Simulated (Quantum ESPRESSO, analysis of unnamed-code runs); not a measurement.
**LiBr (Fm-3m):H_i (+1), modes by finite differences (Quantum ESPRESSO)**

Aim: the highest vibrational modes at H_i in LiBr (Fm-3m), charge +1, from forces under small displacements. Model: a cell of 54 host atoms with 1 H put in.

Program: Quantum ESPRESSO 7.5. Level of theory: Quantum ESPRESSO plane-wave DFT, PBE, JTH 2.0 PBE potentials; relaxation and finite-displacement force constants of a defect supercell. Results are calculated unless marked as measured.

### 1. The starting structure

The cell holds 55 atoms: 27 Li, 27 Br and 1 H. Its edges and angles: a = 11.682 Å, b = 11.682 Å, c = 11.682 Å, α = 60.0°, β = 60.0°, γ = 60.0°. It derives from LiBr. Nearest the centre at fractional (0.417, 0.583, 0.583): H55 at 0.03 Å, Li35 at 1.38 Å, Br28 at 1.38 Å, Br34 at 3.05 Å, Br16 at 3.06 Å, Li47 at 3.07 Å, Li51 at 3.08 Å, Li29 at 3.08 Å. The cell carries charge +1.

The host's cell was relaxed beforehand at this level; the supercell's shortest repeat is 11.7 Å, and it is sampled at the zone centre.

### 2. Relaxation

Harmonic modes want a structure without forces; the start is slightly displaced and has no symmetry.

Contents of pw.in:

```
&CONTROL
  calculation = 'relax'
  prefix = 'pwscf'
  outdir = './tmp'
  pseudo_dir = './pseudo'
  tprnfor = .true.
  disk_io = 'low'
  nstep = 90
  forc_conv_thr = 0.00047
  etot_conv_thr = 0.0001
/
&SYSTEM
  ibrav = 0
  nat = 55
  ntyp = 3
  ecutwfc = 40
  ecutrho = 240
  nbnd = 143
  occupations = 'smearing'
  smearing = 'fd'
  degauss = 0.00073499
  tot_charge = 1
  nosym = .true.
/
&ELECTRONS
  conv_thr = 6d-08
  electron_maxstep = 100
  mixing_beta = 0.5
/
&IONS
  ion_dynamics = 'bfgs'
/
ATOMIC_SPECIES
Li     6.9400 Li.GGA_PBE-JTH.UPF
Br    79.9040 Br.GGA_PBE-JTH.UPF
H      1.0080 H.GGA_PBE-JTH.UPF
CELL_PARAMETERS angstrom
   0.0000000000    8.2603441756    8.2603441756
   8.2603441756    0.0000000000    8.2603441756
   8.2603441756    8.2603441756    0.0000000000
ATOMIC_POSITIONS crystal
Li     0.0000212257   -0.0005190340    0.0005212678
Br     0.1661620943    0.1653705031    0.1663456001
Li     0.0007153441   -0.0016091444    0.3350516928
Br     0.1679988181    0.1659825881    0.4995573551
Li    -0.0009670912    0.0009139726    0.6659441163
Br     0.1643993881    0.1681029585    0.8331596460
Li    -0.0011168270    0.3311057445   -0.0012248510
Br     0.1659756322    0.5011836248    0.1650561388
Li    -0.0025971452    0.3313602821    0.3355910297
Br     0.1672146168    0.4996578082    0.4993639767
Li     0.0000670645    0.3314893712    0.6657320477
Br     0.1676310949    0.4975691656    0.8342953962
Li     0.0003026307    0.6653042731    0.0013033373
Br     0.1669262937    0.8331895279    0.1666076320
Li     0.0024151713    0.6667189896    0.3310564255
Br     0.1689600469    0.8312566886    0.4992671770
Li     0.0030908034    0.6649600545    0.6672084296
Br     0.1683468279    0.8327003855    0.8317884865
Li     0.3340643940   -0.0008518498    0.0005090394
Br     0.5000868119    0.1653529164    0.1691920751
Li     0.3328437855    0.0007206551    0.3329815586
Br     0.5003738013    0.1659365922    0.4985742421
Li     0.3323554053   -0.0014254726    0.6697242091
Br     0.4994998326    0.1635487891    0.8350082159
Li     0.3348068475    0.3341424389   -0.0016501780
Br     0.4987423104    0.5005883908    0.1673301678
Li     0.3345551649    0.3313342492    0.3348780864
Br     0.5004862077    0.4992944847    0.5001540606
Li     0.3324904771    0.3341552677    0.6654864829
Br     0.5020545126    0.4991314340    0.8333963979
Li     0.3336535274    0.6657293018    0.0008935224
Br     0.4995695002    0.8348232001    0.1670873614
Li     0.3332873630    0.6636470188    0.3340088417
Br     0.5007544399    0.8309447104    0.4986926590
Li     0.3344673484    0.6640223213    0.6696089163
Br     0.5012006408    0.8330279578    0.8325056866
Li     0.6672776630    0.0006646096   -0.0009849463
Br     0.8318508605    0.1680053538    0.1662720824
Li     0.6659131275    0.0012253823    0.3321720286
Br     0.8351699116    0.1651800967    0.4999286025
Li     0.6659412629    0.0005100196    0.6663188191
Br     0.8344493691    0.1662095135    0.8301627691
Li     0.6677826121    0.3290466427    0.0004214152
Br     0.8325858665    0.5021620406    0.1658787912
Li     0.6662865638    0.3359817716    0.3309226900
Br     0.8317158811    0.5011200464    0.5014979568
Li     0.6669238909    0.3350710383    0.6646386585
Br     0.8330594995    0.4988332829    0.8335142102
Li     0.6672163568    0.6683996950   -0.0028699176
Br     0.8343623466    0.8323285163    0.1673916753
Li     0.6664918742    0.6658241328    0.3329148964
Br     0.8327130677    0.8334089696    0.4999388167
Li     0.6686875749    0.6676493698    0.6631806029
Br     0.8332919904    0.8339872288    0.8314605421
H      0.4138797508    0.5857415933    0.5834798792
K_POINTS gamma
```

Started as:

```sh
OMP_NUM_THREADS=1 mpirun -n 4 pw.x -in pw.in > pw.out
```

The program printed:

```text
[shortened: banners, details of potentials and solvers, and blank lines are left out]
     file Li.GGA_PBE-JTH.UPF: wavefunction(s)  1S 2S 0S 2P 0P renormalized
     file Br.GGA_PBE-JTH.UPF: wavefunction(s)  4S 0S 4P 0P renormalized
     file H.GGA_PBE-JTH.UPF: wavefunction(s)  1S 0S 0P renormalized
     gamma-point specific algorithms are used
     bravais-lattice index     =            0
     lattice parameter (alat)  =      22.0756  a.u.
     unit-cell volume          =    7607.1333 (a.u.)^3
     number of atoms/cell      =           55
     number of atomic types    =            3
     number of electrons       =       270.00
     number of Kohn-Sham states=          143
     kinetic-energy cutoff     =      40.0000  Ry
     charge density cutoff     =     240.0000  Ry
     scf convergence threshold =      6.0E-08
     mixing beta               =       0.5000
     number of iterations used =            8  plain     mixing
     energy convergence thresh.=      1.0E-04
     force convergence thresh. =      4.7E-04
     Exchange-correlation= SLA PW PBX PBC
                           (   1   4   3   4   0   0   0)
     nstep                     =           90
     crystal axes: (cart. coord. in units of alat)
               a(1) = (   0.000000   0.707107   0.707107 )
               a(2) = (   0.707107   0.000000   0.707107 )
               a(3) = (   0.707107   0.707107   0.000000 )
     PseudoPot. # 1 for Li read from file:
     Li.GGA_PBE-JTH.UPF
     Pseudo is Projector augmented-wave + core cor, Zval =  3.0
     Shape of augmentation charge: BESSEL
     PseudoPot. # 2 for Br read from file:
     Br.GGA_PBE-JTH.UPF
     Pseudo is Projector augmented-wave + core cor, Zval =  7.0
     Shape of augmentation charge: BESSEL
     PseudoPot. # 3 for H  read from file:
     H.GGA_PBE-JTH.UPF
     Pseudo is Projector augmented-wave + core cor, Zval =  1.0
     Shape of augmentation charge: SINC**2
     atomic species   valence    mass     pseudopotential
     Li                3.00     6.94000     Li( 1.00)
     Br                7.00    79.90400     Br( 1.00)
     H                 1.00     1.00800     H ( 1.00)
     No symmetry found
     site n.     atom                  positions (alat units)
         1        Li     tau(   1) = (   0.0000016   0.0003836  -0.0003520  )
         2        Br     tau(   2) = (   0.2345587   0.2351184   0.2344289  )
         3        Li     tau(   3) = (   0.2357795   0.2374231  -0.0006320  )
         4        Br     tau(   4) = (   0.4706078   0.4720335   0.2361605  )
[...]
number of k points=     1  Fermi-Dirac smearing, width (Ry)=  0.0007
                       cart. coord. in units 2pi/alat
        k(    1) = (   0.0000000   0.0000000   0.0000000), wk =   2.0000000
     Dense  grid:   238845 G-vectors     FFT dimensions: ( 120, 120, 120)
     Smooth grid:   130126 G-vectors     FFT dimensions: (  90,  90,  90)
     Check: negative core charge=   -0.000007
     starting charge     270.8749, renormalised to     270.0000
     Checking if some PAW data can be deallocated...
     Self-consistent Calculation
     iteration #  1     ecut=    40.00 Ry     beta= 0.50
     total energy              =   -5931.24610112 Ry
     estimated scf accuracy    <       0.69634926 Ry
     iteration #  2     ecut=    40.00 Ry     beta= 0.50
     total energy              =   -5931.37903260 Ry
     estimated scf accuracy    <       0.06425171 Ry
     iteration #  3     ecut=    40.00 Ry     beta= 0.50
     total energy              =   -5931.40577047 Ry
     estimated scf accuracy    <       0.01723056 Ry
[...]
estimated scf accuracy    <       0.00003322 Ry
     iteration #  7     ecut=    40.00 Ry     beta= 0.50
     total energy              =   -5931.41519124 Ry
     estimated scf accuracy    <       0.00000109 Ry
     iteration #  8     ecut=    40.00 Ry     beta= 0.50
     total energy              =   -5931.41519154 Ry
     estimated scf accuracy    <       0.00000030 Ry
     iteration #  9     ecut=    40.00 Ry     beta= 0.50
     End of self-consistent calculation
          k = 0.0000 0.0000 0.0000 ( 16324 PWs)   bands (ev):
   -43.5442 -43.0143 -42.7626 -42.7574 -42.7046 -42.6872 -42.2734 -42.2650
   -42.2577 -42.2317 -42.2285 -42.2272 -42.2233 -42.2219 -42.2214 -42.2180
   -42.2180 -42.2104 -42.2085 -42.2030 -42.2024 -42.1964 -42.1867 -42.1730
   -42.1703 -42.1559 -42.1297 -15.1095 -11.2902 -11.0845 -11.0791 -11.0558
[...]
the Fermi energy is     3.2611 ev
!    total energy              =   -5931.41519166 Ry
     total all-electron energy =     -5931.415192 Ry
     estimated scf accuracy    <       0.00000003 Ry
     smearing contrib. (-TS)   =       0.00000000 Ry
     internal energy E=F+TS    =   -5931.41519166 Ry
     The total energy is F=E-TS. E is the sum of the following terms:
     one-electron contribution =    -239.38606842 Ry
     hartree contribution      =     163.68707957 Ry
     xc contribution           =    -381.48774871 Ry
     ewald contribution        =    -808.99530047 Ry
     one-center paw contrib.   =   -4665.23315363 Ry
     convergence has been achieved in   9 iterations
     Forces acting on atoms (cartesian axes, Ry/au):
     atom    1 type  1   force =     0.00019025    0.00010202   -0.00024919
     atom    2 type  2   force =     0.00187030    0.00010927    0.00053645
     atom    3 type  1   force =    -0.00382454   -0.00441232    0.00004180
     atom    4 type  2   force =    -0.00017773   -0.00088057   -0.00043683
[...]
Total force =     0.188334     Total SCF correction =     0.000428
     BFGS Geometry Optimization
     Energy error            =      3.5E-02 Ry
     Gradient error          =      1.5E-01 Ry/Bohr
     number of scf cycles    =   1
     number of bfgs steps    =   0
     energy             new  =   -5931.4151916585 Ry
     new trust radius        =       0.1470564626 bohr
     new conv_thr            =       0.0000000600 Ry
ATOMIC_POSITIONS (crystal)
Li               0.0000104177       -0.0005241900        0.0005386115
Br               0.1661228694        0.1654440941        0.1663918252
Li               0.0006978557       -0.0015889785        0.3347865176
Br               0.1679623132        0.1659911087        0.4995374489
[...]
Check: negative core charge=   -0.000007
     Self-consistent Calculation
[...]
k = 0.0000 0.0000 0.0000 ( 16324 PWs)   bands (ev):
[...]
the Fermi energy is     4.8771 ev
!    total energy              =   -5931.57212310 Ry
[...]
convergence has been achieved in   6 iterations
     Forces acting on atoms (cartesian axes, Ry/au):
[...]
Total force =     0.002003     Total SCF correction =     0.000019
[...]
number of scf cycles    =  66
     number of bfgs steps    =  65
     energy             old  =   -5931.5721166611 Ry
     energy             new  =   -5931.5721231029 Ry
     CASE: energy            _new < energy            _old
     new trust radius        =       0.0136148962 bohr
[...]
ATOMIC_POSITIONS (crystal)
[...]
Self-consistent Calculation
     iteration #  1     ecut=    40.00 Ry     beta= 0.50
     total energy              =   -5931.57213143 Ry
     estimated scf accuracy    <       0.00000516 Ry
     iteration #  2     ecut=    40.00 Ry     beta= 0.50
     total energy              =   -5931.57213293 Ry
     estimated scf accuracy    <       0.00000076 Ry
     iteration #  3     ecut=    40.00 Ry     beta= 0.50
     total energy              =   -5931.57213325 Ry
     estimated scf accuracy    <       0.00000014 Ry
     iteration #  4     ecut=    40.00 Ry     beta= 0.50
     total energy              =   -5931.57213328 Ry
     estimated scf accuracy    <          9.7E-09 Ry
     iteration #  5     ecut=    40.00 Ry     beta= 0.50
     total energy              =   -5931.57213328 Ry
     estimated scf accuracy    <          9.1E-10 Ry
     iteration #  6     ecut=    40.00 Ry     beta= 0.50
     End of self-consistent calculation
          k = 0.0000 0.0000 0.0000 ( 16324 PWs)   bands (ev):
   -42.4405 -42.4262 -42.4106 -42.4018 -42.3891 -42.3882 -42.3569 -42.3342
   -42.3323 -42.3292 -42.3283 -42.3219 -42.3216 -42.3201 -42.3164 -42.3140
   -42.3132 -42.2924 -42.2913 -42.2910 -42.2908 -42.2903 -42.2901 -42.2897
   -42.2893 -42.2460 -42.2445 -12.2278 -11.5510 -11.3159 -11.0747 -11.0518
[...]
the Fermi energy is     4.8771 ev
!    total energy              =   -5931.57213328 Ry
     total all-electron energy =     -5931.572133 Ry
     estimated scf accuracy    <          1.2E-10 Ry
     smearing contrib. (-TS)   =       0.00000000 Ry
     internal energy E=F+TS    =   -5931.57213328 Ry
     The total energy is F=E-TS. E is the sum of the following terms:
     one-electron contribution =    -240.94356194 Ry
     hartree contribution      =     164.66344920 Ry
     xc contribution           =    -381.53149221 Ry
     ewald contribution        =    -808.51799072 Ry
     one-center paw contrib.   =   -4665.24253761 Ry
     convergence has been achieved in   6 iterations
     Forces acting on atoms (cartesian axes, Ry/au):
     atom    1 type  1   force =    -0.00013426   -0.00002717   -0.00005126
     atom    2 type  2   force =     0.00005363   -0.00014188    0.00018700
     atom    3 type  1   force =     0.00002254    0.00000385   -0.00006656
     atom    4 type  2   force =     0.00023763    0.00006080    0.00013525
[...]
Total force =     0.001860     Total SCF correction =     0.000020
     Energy error            =      1.0E-05 Ry
     Gradient error          =      4.4E-04 Ry/Bohr
     bfgs converged in  67 scf cycles and  66 bfgs steps
     (criteria: energy <  1.0E-04 Ry, force <  4.7E-04 Ry/Bohr)
     End of BFGS Geometry Optimization
     Final energy             =   -5931.5721332805 Ry
Begin final coordinates
ATOMIC_POSITIONS (crystal)
Li               0.0006950224       -0.0010617833        0.0014342107
Br               0.1660154882        0.1581121243        0.1737974848
Li              -0.0126576846        0.0125902335        0.3196999237
Br               0.1660557639        0.1579620143        0.5042077998
[...]
End final coordinates
   JOB DONE.
```

The job ended after 21 min (4 MPI ranks of Arm Neoverse V2, shared host; peak memory 1.1 GiB; 83 min of CPU time).

(Continued in part 2 of 2.)

[Logs are printed without paths, hosts, clocks, repeated set-up lines and the standing remarks that a program may print on its own settings, such as how far it seeks lower states.]

[Hosts, paths, dates, database ids (printed as entryN), source tags and the programs' standing remarks are cut or masked in the printed files.]
